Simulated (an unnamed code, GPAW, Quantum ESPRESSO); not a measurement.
## SrBi2O6: valence-band photoemission

What would valence photoemission of SrBi2O6 look like, and what sets its shape?

Program: unnamed code, Quantum ESPRESSO 7.5 and GPAW 26.7.0. Level of theory: DFT, PBE, plane-wave PAW, default files, scalar-relativistic, in the first sound run; inputs show where later runs differ. Results are calculated unless marked as measured.

Report form: the programs' logs are mostly left out.

## Step 1: Starting point

The structure is trigonal, space group P-31m (No. 162). Conventional cell: a = 5.541 Å, b = 5.541 Å, c = 5.340 Å, α = 90.00°, β = 90.00°, γ = 120.00°. Nearest to Bi lie 6 O at 2.12 Å. Sr has 6 O at 2.54 Å nearest. Nearest to O lie 2 Bi at 2.12 Å and 1 Sr at 2.54 Å. Farther neighbours and most contacts between anions are not listed.

## Step 2: The base run

The base run gives the projected DOS, from which the spectra are built. The DOS is taken on a denser mesh than the density.

The input, input.yaml:

```yaml
crystal:
  lattice:
    - [5.5406, 0.0, 0.0]
    - [-2.7703, 4.7983003522, 0.0]
    - [0.0, 0.0, 5.34]
  atoms:
    - { symbol: Bi, position: [0.6666666667, 0.3333333333, 0.5] }
    - { symbol: Bi, position: [0.3333333333, 0.6666666667, 0.5] }
    - { symbol: Sr, position: [0.0, 0.0, 0.0] }
    - { symbol: O, position: [0.6278, 0.6278, 0.7236] }
    - { symbol: O, position: [0.3722, 0.0, 0.7236] }
    - { symbol: O, position: [0.0, 0.3722, 0.7236] }
    - { symbol: O, position: [0.3722, 0.3722, 0.2764] }
    - { symbol: O, position: [0.0, 0.6278, 0.2764] }
    - { symbol: O, position: [0.6278, 0.0, 0.2764] }
kpoints:
  mp_grid: { grid: [6, 6, 4] }
  band_path:
    path:
      - [[0.0, 0.0, 0.0], [0.5, 0.0, 0.0], [0.333333, 0.333333, 0.0], [0.0, 0.0, 0.0], [0.0, 0.0, 0.5], [0.5, 0.0, 0.5], [0.333333, 0.333333, 0.5], [0.0, 0.0, 0.5]]
      - [[0.5, 0.0, 0.5], [0.5, 0.0, 0.0]]
      - [[0.333333, 0.333333, 0.5], [0.333333, 0.333333, 0.0]]
    npoints: 10
scf:
  occupations: { method: fermi_dirac, width: 0.02 }
  n_extra_bands: 22
hamiltonian:
  xc: pbe
  pseudopotentials: { kind: paw }
output:
  forces: true
  stress: true
  dos:
    projected: true
    de: 0.05
    e_range: [-30, 12]
    nscf_kmesh: { grid: [12, 12, 8] }
  fatbands: true
  write_density: true
  write_potential: true
  elf: true
  volumetric_format: npy
```

Command:

```console
dft run input.yaml --threads 4 --pin off --max-ram 12288MiB --backend cpu --events-out ev --progress --plain --runs-dir out
```

Elapsed: 14 s, on 4 threads of AMD EPYC 9R14 (Zen 4), shared host; peak memory 1 GiB; 56 s of CPU time.

This step gave:

```yaml
free_energy: -31739.2270 eV
fermi_energy: 7.103 eV
symmetry_operations: 12
pressure: 5.033 GPa
gap_on_the_k_mesh: 1.448 eV
zero_of_energy: valence-band maximum
share_of_occupied_states_in_no_projected_shell: 0.0066 of the occupied states in the window
gap_on_the_path: 1.516 eV
least_direct_gap_on_the_path: 1.691 eV
valence_top_on_path: -0.0682 eV
```

Electronic bands along the path, in eV, zero at the valence-band maximum; v1 is the highest filled band, c1 the lowest empty one:

```tsv
point	v4	v3	v2	v1	c1	c2	c3
Γ	-0.36	-0.32	-0.24	-0.24	1.45	3.43	6.62
halfway	-0.50	-0.24	-0.21	-0.08	2.18	3.36	6.98
M	-0.41	-0.36	-0.17	-0.14	2.91	3.08	6.75
halfway	-0.45	-0.33	-0.15	-0.14	2.93	3.08	6.86
K	-0.47	-0.24	-0.24	-0.12	3.01	3.01	7.08
halfway	-0.58	-0.27	-0.15	-0.08	2.33	3.33	7.08
Γ	-0.36	-0.32	-0.24	-0.24	1.45	3.43	6.62
halfway	-0.32	-0.32	-0.21	-0.21	1.95	3.58	6.28
A	-0.41	-0.41	-0.12	-0.12	2.36	3.73	5.99
halfway	-0.51	-0.40	-0.20	-0.15	2.51	3.55	6.64
L	-0.47	-0.28	-0.25	-0.18	2.73	3.26	7.16
halfway	-0.50	-0.26	-0.22	-0.17	2.80	3.19	7.09
H	-0.55	-0.23	-0.23	-0.17	3.00	3.00	6.98
halfway	-0.53	-0.37	-0.20	-0.14	2.56	3.50	6.74
A	-0.41	-0.41	-0.12	-0.12	2.36	3.73	5.99
jump to L	-0.47	-0.28	-0.25	-0.18	2.73	3.26	7.16
halfway	-0.51	-0.38	-0.22	-0.07	2.82	3.17	7.06
M	-0.41	-0.36	-0.17	-0.14	2.91	3.08	6.75
jump to H	-0.55	-0.23	-0.23	-0.17	3.00	3.00	6.98
halfway	-0.40	-0.27	-0.14	-0.14	3.07	3.07	6.82
K	-0.47	-0.24	-0.24	-0.12	3.01	3.01	7.08
```

Of the projections kept (Bi s, Bi p, Sr s, O s, O p, not projected), the largest for each band there; the rest of the weight can lie on other orbitals:

```tsv
point	v4	v3	v2	v1	c1	c2	c3
Γ	O p 0.98	O p 0.96	O p 0.97	O p 0.97	O p 0.49	O p 0.65	Bi p 0.70
M	O p 0.98	O p 0.96	O p 0.98	O p 0.98	O p 0.65	O p 0.63	Bi p 0.39
K	O p 0.98	O p 0.97	O p 0.97	O p 0.98	O p 0.64	O p 0.64	Bi p 0.62
Γ	O p 0.98	O p 0.96	O p 0.97	O p 0.97	O p 0.49	O p 0.65	Bi p 0.70
A	O p 0.98	O p 0.98	O p 0.98	O p 0.98	O p 0.63	O p 0.66	Bi p 0.55
L	O p 0.97	O p 0.98	O p 0.98	O p 0.98	O p 0.63	O p 0.65	Bi p 0.61
```

The DOS has structure finer than the step of the table below, so its rows give means over 2 eV, whole bins alone (the curve runs from -23.6 to 12.7 eV). Peaks (eV: height): total -21.4: 45.9, -13.5: 23.5, -0.5: 18.8, -0.2: 18.3; O 2p -3.7: 6.68, -0.8: 16.3, -0.5: 18.3, -0.2: 17.9; Bi 6p 6.9: 3.19, 7.3: 4.33, 9.5: 3.83, 10.2: 3.20; Bi 6s -8.5: 1.54, -7.6: 1.46, 2.7: 1.11, 3.2: 1.47; O 2s -17.7: 2.44, -16.5: 13.3, -16.1: 8.02, -15.1: 6.16.

* holds the states left over by the projection beside any projected weight of its own. The DOS by E, zero at the valence-band maximum; means over each step; 7 of 10 lines; values in states/eV/cell:

```tsv
E (eV)	total	O 2p	Bi 6p	Bi 6s	O 2s	Sr 4d*	Sr 5s
-22	10.00	0.0663	0.0171	0.00737	0.238	0	0.00147
-20	0	0	0	0	0	0	0
-18	1.37	0.0343	0.114	0.264	0.880	0	0.0284
-16	4.38	0.0256	0.465	0.0493	3.39	0	0.0249
-14	3.25	0.0731	0.0153	0.0150	0.410	0	0.00546
-12	0	0	0	0	0	0	0
-10	0.267	0.0855	2.5e-4	0.168	0.0114	8.5e-4	1.4e-6
-8	1.59	0.483	0.00350	0.778	0.299	0.00845	0.00254
-6	0.145	0.0430	1.1e-4	0.0587	0.0399	9.7e-4	0.00118
-4	3.49	2.54	0.725	0.00274	0.146	0.0401	0.0159
-2	4.71	4.13	0.323	0.00356	0.0699	0.0816	0.0677
0	7.80	7.57	0.0328	0.00365	0.0117	0.113	0.00704
2	1.00	0.623	0.00394	0.278	0.0399	0.0286	0.0237
4	1.000	0.650	5.2e-4	0.309	0.00841	0.0311	2.6e-4
6	0.710	0.0859	0.415	0.00402	0.0904	0.0721	0.0419
8	5.58	0.583	1.80	0.0260	0.259	2.76	0.146
10	3.64	0.530	1.58	0.0134	0.0559	1.17	0.287
```

Simulated valence spectra by photon energy, shown to 13 eV, since a deeper line would dwarf them at some energies; the 100 % can be that line's tail at the edge; this run's widths, added to any smearing of the DOS itself: Gaussian 0.2 eV, Lorentzian 0.1 eV plus 0.05 an eV of depth. The intensity by binding energy, zero at the valence-band maximum; values in % of the maximum within 13 eV:

```tsv
binding energy (eV)	21.2 eV	40.8 eV	1486.7 eV	5950 eV	9251.7 eV
-1.0	1.28	1.34	1.51	1.79	1.94
-0.5	2.97	3.03	2.07	2.16	2.34
0.0	42.5	42.5	12.5	6.86	6.95
0.5	98.4	98.4	31.7	20.0	20.4
1.0	76.3	75.8	25.3	16.8	17.9
1.5	33.1	32.6	14.1	13.0	15.6
2.0	19.2	18.5	10.9	13.0	16.3
2.5	23.8	22.4	15.3	22.0	29.1
3.0	30.3	27.9	20.8	32.4	43.6
3.5	30.2	27.5	24.9	38.7	52.0
4.0	22.1	19.6	18.6	32.2	44.1
4.5	5.85	5.30	6.57	10.8	14.3
5.0	1.68	1.67	3.76	5.59	6.93
5.5	0.983	1.08	3.70	5.43	6.71
6.0	0.822	0.962	4.41	6.68	8.54
6.5	1.20	1.38	7.47	12.1	16.7
7.0	3.17	3.39	18.9	33.0	48.3
7.5	4.24	4.39	24.7	45.2	67.2
8.0	2.68	2.78	16.2	30.7	45.3
8.5	3.86	3.73	21.3	44.6	67.6
9.0	3.10	3.00	17.7	37.9	57.2
9.5	1.57	1.72	11.7	22.5	32.3
10.0	0.545	0.959	8.64	12.7	15.7
10.5	0.296	0.854	9.10	11.6	13.1
11.0	0.202	0.927	10.9	13.0	13.9
11.5	-	1.14	14.4	16.2	17.0
12.0	-	1.60	21.5	23.1	23.7
12.5	-	2.80	39.4	40.7	41.1
```

Maxima picked by a test of local sharpness, so broad peaks and shoulders can be missing; peaks within 0.45 eV of a curve's cut are left out. Valence peaks, by row, the first 40 of 46 rows:

```tsv
photon energy (eV)	binding energy (eV)	height (% of the maximum within 13 eV)	main shell	its share (%)
21.2	7.44	4.3	O 2p	78.62
21.2	3.54	30.45	O 2p	84.43
21.2	3.04	30.93	O 2p	86.85
21.2	2.59	25.61	O 2p	88.78
21.2	0.5402	100	O 2p	98.35
21.2	0.2402	95.99	O 2p	98.64
40.8	21.39	71.41	Bi 5d	98.78
40.8	15.29	8.71	O 2s	54.17
40.8	13.49	14.37	Sr 4p	81.87
40.8	7.44	4.461	O 2p	76.3
40.8	3.54	27.65	O 2p	93.5
40.8	3.04	28.47	O 2p	94.88
40.8	2.59	23.95	O 2p	95.47
40.8	0.5402	100	O 2p	98.88
40.8	0.2402	95.97	O 2p	99.19
1487	21.39	899.5	Bi 5d	99.25
1487	16.19	108.5	O 2s	63.3
1487	15.29	117.4	O 2s	55.74
1487	13.49	210.8	Sr 4p	88.35
1487	8.54	21.56	Bi 6s	52.93
1487	7.44	25.06	Bi 6s	43.18
1487	3.59	25.39	Bi 6p	38.59
1487	1.69	14.68	O 2p	39.38
1487	0.5902	32.78	O 2p	59.6
5950	21.39	1298	Bi 5d	99.57
5950	17.84	83.23	Bi 5d	53.07
5950	16.24	105.9	O 2s	42.11
5950	15.29	112.7	Bi 5d	39.97
5950	13.49	208.6	Sr 4p	87.71
5950	8.59	45.44	Bi 6s	80.44
5950	7.44	45.67	Bi 6s	75.55
5950	4.04	32.8	Bi 6p	79.63
5950	3.59	39.7	Bi 6p	74.57
5950	1.79	15.64	Bi 6p	49.65
5950	0.5902	21.24	Bi 5d	66.76
9252	21.39	1319	Bi 5d	99.53
9252	17.79	93.65	Bi 5d	46.95
9252	16.29	113.4	O 2s	38.17
9252	15.29	115.5	Bi 5d	39.58
9252	13.49	208	Sr 4p	86.93
```

The intensity has structure finer than the step of the table below, so its rows give means over 1 eV, whole bins alone (the curve runs from -23.6 to 1.43 eV). Peaks (eV: height): O K -0.6: 99.9; O K, E along x -0.6: 98.8; O K, E along y -0.6: 98.8; O K, E along z -3.4: 30.4, -0.3: 109.

Shapes are the site's partial DOS without matrix elements, which overweights lines from ligand s bands. The intensity by emission energy less the core level's binding energy, zero at the valence-band maximum; means over each step; values in % of the unpolarised maximum:

```tsv
emission energy less the core level's binding energy (eV)	O K	O K, E along x	O K, E along y	O K, E along z
-23	0.119	0.102	0.102	0.153
-22	0.346	0.307	0.307	0.424
-21	0.294	0.293	0.293	0.298
-20	0.119	0.112	0.112	0.133
-19	0.123	0.0986	0.0986	0.173
-18	0.261	0.185	0.185	0.413
-17	0.278	0.211	0.211	0.412
-16	0.224	0.192	0.192	0.288
-15	0.201	0.199	0.199	0.204
-14	0.456	0.410	0.410	0.549
-13	0.493	0.452	0.452	0.577
-12	0.201	0.207	0.207	0.189
-11	0.237	0.269	0.269	0.174
-10	0.615	0.794	0.794	0.258
-9	2.40	3.21	3.21	0.786
-8	2.75	3.04	3.04	2.16
-7	2.55	2.09	2.09	3.46
-6	0.955	0.936	0.936	0.992
-5	2.25	2.53	2.53	1.70
-4	18.1	19.7	19.7	14.9
-3	25.5	25.9	25.9	24.6
-2	23.1	25.5	25.5	18.4
-1	70.9	68.6	68.6	75.5
0	50.0	45.4	45.4	59.3
```

Sums over each group's atoms; left-over states aren't shared out by site. Site centres, by row:

```tsv
group	element	shell	occupied states	centre of occupied part (eV)	centre up to the window's top (eV)
Bi1	Bi	6s	2.701	-10.43	-5.98
Bi1	Bi	6p	3.393	-8.025	3.79
Bi1	Bi	5d	19.99	-21.18	-21.18
Sr3	Sr	5s	0.3091	-7.823	7.121
Sr3	Sr	4p	5.855	-13.66	-13.66
Sr3	Sr	5p	0.1276	-2.886	-1.862
O4	O	2s	10.98	-15.26	-13.51
O4	O	2p	30.11	-1.916	-0.6864
```

Shapes are the site's partial DOS without matrix elements, which overweights lines from ligand s bands. Emission peaks, by row:

```tsv
line	energy (eV)	height (%)
O K	-3.49	26.54
O K	-3.04	27.62
O K	-0.5402	100
O K, E along x	-4.04	22.25
O K, E along x	-3.59	25.59
O K, E along x	-2.99	28.59
O K, E along x	-0.5902	98.85
O K, E along y	-4.04	22.25
O K, E along y	-3.59	25.59
O K, E along y	-2.99	28.59
O K, E along y	-0.5902	98.85
O K, E along z	-3.39	30.39
O K, E along z	-0.2402	110.4
```

The broadened DOS, unweighted empty DOS has structure finer than the step of the table below, so its rows give means over 0.5 eV, whole bins alone (the curve runs from -0.965 to 12.0 eV). Peaks (eV: height): 3.23: 3.16, 8.53: 6.74, 11.33: 8.50.

The broadened DOS, unweighted empty DOS by E, zero at the valence-band maximum; means over each step:

E (eV), broadened DOS, unweighted empty DOS (states/eV/cell) and a bar:
```
      0.5       0.00 
      1.0       0.00 
      1.5       0.09 
      2.0       0.61 ###
      2.5       2.03 ########
      3.0       2.84 ############
      3.5       2.20 #########
      4.0       0.22 #
      4.5       0.00 
      5.0       0.00 
      5.5       0.00 
      6.0       0.14 #
      6.5       1.16 #####
      7.0       4.02 #################
      7.5       5.32 ######################
      8.0       5.28 ######################
      8.5       6.46 ###########################
      9.0       5.20 #####################
      9.5       4.13 #################
     10.0       2.98 ############
     10.5       3.62 ###############
     11.0       5.57 #######################
     11.5       7.28 ##############################
```

ELF in the ac plane at fractional y = 0.000, with atoms of Sr and O within 0.2 Å of it. It is the smooth field of the valence electrons, not physical close to the nuclei.

Ten even steps from '_' (0.01) to '@' (0.85), each cell a mean:
```
==%%%%::..====::______..##@@**
@@@@==::**@@@@%%==______--%%@@
##==..++@@@@@@@@##..______--**
____::%%@@++**@@##::__________
____==%%@@####%%++..__________
____::**%%%%##++::____________
______::--==--......::..______
____________....==****++::____
____________..++%%%%@@@@**..__
____________--%%%%++%%@@##..__
--::________==@@@@##%%@@==..::
@@%%==______--%%@@@@@@**..++@@
%%@@%%--______--**##**..--@@@@
..##@@==__________......##@@==
```
Columns run along a (5.5 Å), rows up along c (5.3 Å). Atoms in or near the plane, at fractional coordinates: Sr at (0.00, 0.00), O at (0.37, 0.72), O at (0.63, 0.28).

Valence density in the ac plane at fractional y = 0.000, with atoms of Sr and O within 0.2 Å of it. It is the smooth field of the valence electrons, not physical close to the nuclei.

Ten even steps from '_' (0.0 e/Å³) to '@' (6.8 e/Å³), each cell a mean:
```
----..____________________::--
::..______..______________..::
________::++++..______________
________==@@%%::______________
________--**++..______________
__________....________________
______________________________
______________________________
________________::==--..______
______________..++@@##::______
________________==%%**..______
....____________..::::______..
--::..____________________..--
::--..____________________::--
```
Columns run along a (5.5 Å), rows up along c (5.3 Å). Atoms in or near the plane, at fractional coordinates: Sr at (0.00, 0.00), O at (0.37, 0.72), O at (0.63, 0.28).

Electrostatic potential energy in the ac plane at fractional y = 0.000, with atoms of Sr and O within 0.2 Å of it. With pseudopotentials it is smooth inside the atoms' cores, unlike the true potential.

Ten even steps from '_' (-75 eV) to '@' (14 eV), each cell a mean:
```
__..**%%@@@@@@@@@@@@@@@@%%==__
--++%%@@@@@@@@@@@@@@@@@@%%##==
%%%%@@@@##++**%%@@@@@@@@@@%%%%
@@@@@@@@**--==##@@@@@@@@@@@@@@
@@@@@@@@##==++%%@@@@@@@@@@@@@@
@@@@@@@@@@%%%%@@@@@@@@@@@@@@@@
@@@@@@@@@@@@@@@@@@@@@@@@@@@@@@
@@@@@@@@@@@@@@@@@@@@@@@@@@@@@@
@@@@@@@@@@@@@@@@##**##@@@@@@@@
@@@@@@@@@@@@@@@@++--==%%@@@@@@
%%@@@@@@@@@@@@@@**==++%%@@@@%%
**##%%@@@@@@@@@@%%##%%@@@@%%##
__--##@@@@@@@@@@@@@@@@@@%%++..
____**%%@@@@@@@@@@@@@@@@%%--__
```
Columns run along a (5.5 Å; values clipped at the 3rd and 97th percentile), rows up along c (5.3 Å). Atoms in or near the plane, at fractional coordinates: Sr at (0.00, 0.00), O at (0.37, 0.72), O at (0.63, 0.28).

The spectra weight each projected shell by its atomic cross section (Dirac–Hartree–Slater) and angular factor, for unpolarised light with the analyser at 90° from the beam. Broadening, on top of any smearing of the DOS itself: a Gaussian of 0.2 eV and a Lorentzian of 0.1 eV plus 0.05 times the binding energy (full widths), Fermi edge at 20 K. Curves are cut 10 eV under the photon energy, above any shell that the free atom's threshold puts out of reach, or at the lower edge of the window: 11.2 eV at 21.2 eV, 23.6 eV at 40.8 eV, 23.6 eV at 1486.7 eV, 23.6 eV at 5950 eV and 23.6 eV at 9251.7 eV. A star in tables and legends marks shells that hold the states left over by the projection (0.7 % of the filled ones), a stand-in for orbitals that the files don't project on. Dipole terms alone, which is rough above 3 keV; no background, satellites or final-state effects.

How the area divides among the shells (%):

```tsv
shell	21.2 eV	40.8 eV	1486.7 eV	5950 eV	9251.7 eV
Bi 6s	1.1	0.1	1.5	3.7	5.7
Bi 6p	4.3	0.8	1.2	2.7	3.8
Bi 5d	0.0	39.1	74.6	80.6	78.3
Sr 4p	0.0	4.3	10.2	7.5	7.1
O 2s	0.0	5.2	10.8	5.2	4.9
O 2p	93.2	50.5	1.5	0.2	0.1
```

Cross sections used, in Mb an electron:

```tsv
shell	21.2 eV	40.8 eV	1486.7 eV	5950 eV	9251.7 eV
Bi 6s	0.44	0.037	5.5e-4	5.3e-5	2.3e-5
Bi 6p	1.4	0.22	3.6e-4	3.2e-5	1.3e-5
Bi 5d	-	2.4	0.0041	1.8e-4	4.9e-5
Sr 4p	-	0.63	0.0018	5.6e-5	1.5e-5
O 2s	-	0.40	9.4e-4	1.8e-5	4.8e-6
O 2p	2.7	1.6	6.3e-5	3.1e-7	5.3e-8
```

At this lattice the functional leaves a pressure of 5.0 GPa, which widens the bands against the functional's own equilibrium.

## Step 3: With spin–orbit coupling

This step: DFT, PBE, plane-wave PAW, default files, with spin-orbit coupling (unnamed code).

Spin–orbit coupling splits and shifts levels of heavy atoms, so the bands are solved again with spinors.

Changes to input.yaml since step 2:

```diff
@@ -25,6 +25,6 @@
   occupations: { method: fermi_dirac, width: 0.02 }
-  n_extra_bands: 22
+  n_extra_bands: 44
 hamiltonian:
   xc: pbe
-  pseudopotentials: { kind: paw }
+  pseudopotentials: { kind: paw_fr }
 output:
@@ -37,6 +37,6 @@
     nscf_kmesh: { grid: [12, 12, 8] }
+    method: { smearing: { sigma: 0.08, scheme: gaussian } }
   fatbands: true
-  write_density: true
-  write_potential: true
-  elf: true
-  volumetric_format: npy
+magnetization:
+  noncollinear: true
+  spin_orbit: true
```

Run time: 4 min. Hardware: 4 threads; peak memory 2.6 GiB.

Numbers from this step:

| Property | Result |
| --- | --- |
| free energy | -31822.7333 eV |
| Fermi energy | 7.096 eV |
| pressure | 5.007 GPa |
| gap on the k-mesh | 1.481 eV |
| share of occupied states in no projected shell | 0.0065 of the occupied states in the window |
| gap on the path | 1.549 eV |
| least direct gap on the path | 1.708 eV |
| valence top on path | -0.0678 eV |

The electronic bands at the labelled points (eV, zero at the valence-band maximum; v1 is the highest filled band, c1 the lowest empty one):

```tsv
point	v4	v3	v2	v1	c1	c2	c3	c4
Γ	-0.25	-0.25	-0.23	-0.23	1.48	1.48	3.48	3.48
halfway	-0.20	-0.20	-0.08	-0.08	2.21	2.21	3.40	3.40
M	-0.17	-0.17	-0.14	-0.14	2.95	2.95	3.12	3.12
halfway	-0.15	-0.15	-0.14	-0.14	2.97	2.97	3.12	3.12
K	-0.23	-0.23	-0.12	-0.12	3.05	3.05	3.06	3.06
halfway	-0.15	-0.15	-0.08	-0.08	2.36	2.36	3.37	3.37
Γ	-0.25	-0.25	-0.23	-0.23	1.48	1.48	3.48	3.48
halfway	-0.21	-0.21	-0.21	-0.21	1.98	1.98	3.63	3.63
A	-0.12	-0.12	-0.12	-0.12	2.40	2.40	3.77	3.77
halfway	-0.21	-0.21	-0.15	-0.15	2.55	2.55	3.60	3.60
L	-0.24	-0.24	-0.18	-0.18	2.77	2.77	3.30	3.30
halfway	-0.22	-0.22	-0.17	-0.17	2.84	2.84	3.23	3.23
H	-0.23	-0.23	-0.16	-0.16	3.04	3.04	3.04	3.04
halfway	-0.20	-0.20	-0.14	-0.14	2.59	2.59	3.54	3.54
A	-0.12	-0.12	-0.12	-0.12	2.40	2.40	3.77	3.77
jump to L	-0.24	-0.24	-0.18	-0.18	2.77	2.77	3.30	3.30
halfway	-0.22	-0.22	-0.07	-0.07	2.86	2.86	3.21	3.21
M	-0.17	-0.17	-0.14	-0.14	2.95	2.95	3.12	3.12
jump to H	-0.23	-0.23	-0.16	-0.16	3.04	3.04	3.04	3.04
halfway	-0.14	-0.14	-0.14	-0.14	3.10	3.10	3.11	3.11
K	-0.23	-0.23	-0.12	-0.12	3.05	3.05	3.06	3.06
```

Of the projections kept (Bi s, Bi p, Sr s, O s, O p, not projected), the largest for each band there; the rest of the weight can lie on other orbitals:

```tsv
point	v4	v3	v2	v1	c1	c2	c3	c4
Γ	O p 0.97	O p 0.97	O p 0.97	O p 0.97	O p 0.48	O p 0.48	O p 0.65	O p 0.65
M	O p 0.98	O p 0.98	O p 0.98	O p 0.98	O p 0.64	O p 0.64	O p 0.63	O p 0.63
K	O p 0.97	O p 0.97	O p 0.98	O p 0.98	O p 0.63	O p 0.63	O p 0.63	O p 0.63
Γ	O p 0.97	O p 0.97	O p 0.97	O p 0.97	O p 0.48	O p 0.48	O p 0.65	O p 0.65
A	O p 0.98	O p 0.98	O p 0.98	O p 0.98	O p 0.62	O p 0.62	O p 0.66	O p 0.66
L	O p 0.98	O p 0.98	O p 0.98	O p 0.98	O p 0.62	O p 0.62	O p 0.65	O p 0.65
```

The two runs compared:

```tsv
quantity	this run	base run	difference
gap on the path (eV)	1.5492	1.516	0.0332
least direct gap on the path (eV)	1.7085	1.6906	0.0179
gap on the k-mesh (eV)	1.4814	1.4478	0.0336
```

The two runs differ clearly in the gap on the k-mesh: 1.48 eV against 1.45 eV.

At this level the gap is 1.55 eV on the path.

(Part 1 of 3 ends here.)

[Logs are printed without paths, hosts, clocks, repeated set-up lines and the standing remarks that a program may print on its own settings, such as how far it seeks lower states.]

[Hosts, paths, dates, database ids (printed as entryN), source tags and the programs' standing remarks are cut or masked in the printed files.]

[Maps of the electrostatic potential energy from the unnamed code leave out the sawtooth potential of an applied field or a dipole correction, so their vacuum need not be flat; work functions include it.]

[Peak lists hold at most the 14 tallest peaks of each spectrum; further lines can be left out.]
